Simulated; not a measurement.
## MnPd: exchange against strain, a fit and a prediction

How does one exchange coupling of MnPd follow strain? One row of the series is withheld as a test of the fit.

Method: PBEsol; plane-wave spin-polarised DFT, collinear, PAW, exchange couplings from one run's states; PAW set soft_1.

In doubt: couplings from runs with rigid moments are approximate, which bears on exchange couplings and what follows from them.

## Step 1: The starting structure

It takes space group P4/mmm (No. 123, tetragonal). The conventional cell has a = 2.877 Å, b = 2.877 Å, c = 3.585 Å, α = 90.00°, β = 90.00°, γ = 90.00°. Mn has 8 Pd at 2.71 Å and 4 Mn at 2.88 Å nearest. Pd has 8 Mn at 2.71 Å and 4 Pd at 2.88 Å nearest. Farther neighbours are not listed.

## Step 2: The reference run

input.yaml

```yaml
crystal:
  lattice:
    - [5.754, 0.0, 0.0]
    - [2.877, 2.877, 0.0]
    - [0.0, 0.0, 3.585]
  atoms:
    - { symbol: Mn, position: [0.0, 0.0, 0.0], spin: 3.8 }
    - { symbol: Mn, position: [0.5, 0.0, 0.0], spin: -3.8 }
    - { symbol: Pd, position: [0.0, 0.5, 0.5] }
    - { symbol: Pd, position: [0.5, 0.5, 0.5] }
magnetization:
  spin_polarized: true
kpoints:
  mp_grid: { grid: [7, 14, 12] }
  band_path:
    path:
      - [0.0, 0.0, 0.0]
      - [0.5, 0.5, 0.0]
      - [1.0, 0.5, 0.0]
      - [0.0, 0.0, 0.0]
      - [0.0, 0.0, 0.5]
      - [0.5, 0.5, 0.5]
      - [1.0, 0.5, 0.5]
    npoints: 11
hamiltonian:
  xc: pbesol
  pseudopotentials: { kind: paw, paw: { folder: soft_1 }, xc_functional: pbe }
scf:
  occupations: { method: fermi_dirac, width: 0.1 }
  lower_state_search: "off"
output:
  write_bands: true
  eigenstates:
    nscf_kmesh: { grid: [7, 14, 12] }
    top_band: c66
    exchange_couplings: { magnetic: [{ species: Mn }], moments: rigid }
checkpoint:
  read: ground.run
```

The run is started by

```
dft run input.yaml --threads 4 --pin off --max-ram 8192MiB --backend cpu --events-out ev --progress --plain --runs-dir out
```

Numbers of over 12 decimals in the logs are rounded to 6 here.

The log of the run:

```text
[...]
k-point 0 ↑: bands = [... 29 lower, 16.4756, 16.6121, 16.6121, 18.4873, 18.4873, 18.5508, 18.7893, 18.8667, ... 8 higher]
  k-point 1 ↑: bands = [... 29 lower, 16.3922, 16.3922, 16.4761, 18.4193, 18.4193, 18.5171, 18.7781, 18.8148, ... 8 higher]
  k-point 2 ↑: bands = [... 29 lower, 15.9209, 16.1122, 16.4775, 18.2370, 18.2370, 18.4178, 18.5688, 18.7482, ... 8 higher]
  k-point 139 ↓: bands = [... 29 lower, 15.2314, 15.3036, 15.5051, 15.8945, 18.0813, 18.2220, 18.3836, 18.3954, ... 8 higher]
[key lines of the parts left out:]
SCF converged after 2 iterations
Magnetization: 0.0000 μB (33.0000 up, 33.0000 down)
Free energy (F): -21551.716156 eV
Fermi energy:    17.512624 eV
```

Wall time 57 s (4 threads of Arm Neoverse V1, shared host); peak memory 1.1 GiB.

The state is antiferromagnetic, the couplings are taken by the formula for rigid moments, and E = −Σ J_ij e_i·e_j over ordered pairs of unit vectors. The series follows the Mn–Mn pairs at 2.88 Å that are the strongest in this run. The other runs scale the cell and the atoms with it by 1 + ε, without relaxing, and converge the same order anew.

## Step 3: The series

| strain ε (%) | J (meV) | mean-field temperature (K) | largest moment (μB) | cheapest rotation on the mesh | gap |
| --- | --- | --- | --- | --- | --- |
| -4 | -29.63 | 1478 | 3.53 | not negative | none |
| -2 | -26.28 | 1350 | 3.68 | not negative | none |
| -1 | -24.78 | 1287 | 3.75 | not negative | none |
| 0 | -23.32 | 1221 | 3.81 | not negative | none |
| +1 | ? | ? | ? | ? | ? |
| +2 | -20.61 | 1089 | 3.93 | not negative | none |
| +4 | -18.17 | 961 | 4.04 | not negative | none |

The cheapest rotation is the lowest energy of a small turn of the moments; a negative one marks a state that is not the lowest by its couplings. Wanted: J at strain ε = +1 %.

## Step 4: The fit

J is a net of several terms, and no law is assured; as a first guess try a power of the distance, |J| ∝ d^(−n), a straight line of ln|J| against ln(1 + ε): ln|J| = a + b ln(1 + ε), with n = −b.

| x = ln(1 + ε) | y = ln\|J\| | x − x̄ | y − ȳ | fit |
| --- | --- | --- | --- | --- |
| -0.04082 | 3.389 | -0.0388 | 0.232 | 3.394 |
| -0.02020 | 3.269 | -0.0182 | 0.112 | 3.268 |
| -0.01005 | 3.210 | -0.00804 | 0.0530 | 3.206 |
| 0 | 3.149 | 0.00201 | -0.00777 | 3.145 |
| 0.01980 | 3.026 | 0.0218 | -0.131 | 3.024 |
| 0.03922 | 2.900 | 0.0412 | -0.257 | 2.905 |

With x̄ = -0.002009 and ȳ = 3.157, least squares gives b = Σ(x − x̄)(y − ȳ)/Σ(x − x̄)² = -6.110 and a = ȳ − b x̄ = 3.145. At x = 0.009950 the line gives y = 3.084, so J = -21.8 meV.

## Step 5: Results

| Item | Value |
| --- | --- |
| J predicted by the fit | -21.8 meV |
| J of the withheld run | -21.9 meV |
| mean-field temperature of the withheld run | 1155 K |
| largest moment of the withheld run | 3.87 μB |
| its cheapest rotation and gap | not negative, none |

What this shows: The fit predicts -21.8 meV, and the withheld run gave -21.9 meV: a miss of under 1 %. The line holds the rows used within 1 % of J. The mean exponent is n = 6.1; between neighbouring rows it runs from 5.8 to 6.5. At constrained moments the reference run gives -23.2 meV for these pairs.

**Limits.** Computed site moments are counted inside spheres whose size follows the cell. Couplings at rigid moments can miss size and sign. Atoms were strained with the cell and not relaxed. Temperatures are mean-field values for classical spins, which lie above the model's own transition. Against total energies, these couplings put the other orders at 66 meV («antiferro q=(1/2,1/2,1/2) +−», self-consistent 96), 113 meV («antiferro q=(0,1/2,0) +−», self-consistent 147), 199 meV («antiferro q=(0,1/2,1/2) +−», self-consistent 250) and 246 meV («ferro +», self-consistent 273) a magnetic atom above «antiferro q=(1/2,1/2,0) +−» (free energies at a smearing of 0.1 eV; pairs out to 11.1 Å, the last 1 Å of which moves the sums by up to 0.88 meV; q in fractions of the reciprocal vectors of the smallest cell). The cell is a database entry; whether it is the phase that this substance takes at low temperature was not checked, so the results belong to this structure alone. The program's own search for lower states was off in the run that this rests on.

[Logs and program files are shortened in this print: banners, set-up blocks, solver, clock and traceback lines can be left out without a mark of their own.]

[Logs are printed without paths, hosts, clocks, repeated set-up lines and the standing remarks that a program may print on its own settings, such as how far it seeks lower states.]

[Hosts, paths, dates, database ids (printed as entryN), source tags and the programs' standing remarks are cut or masked in the printed files.]

[Where a cell is said to come from a database of computed structures, the database is the Materials Project.]
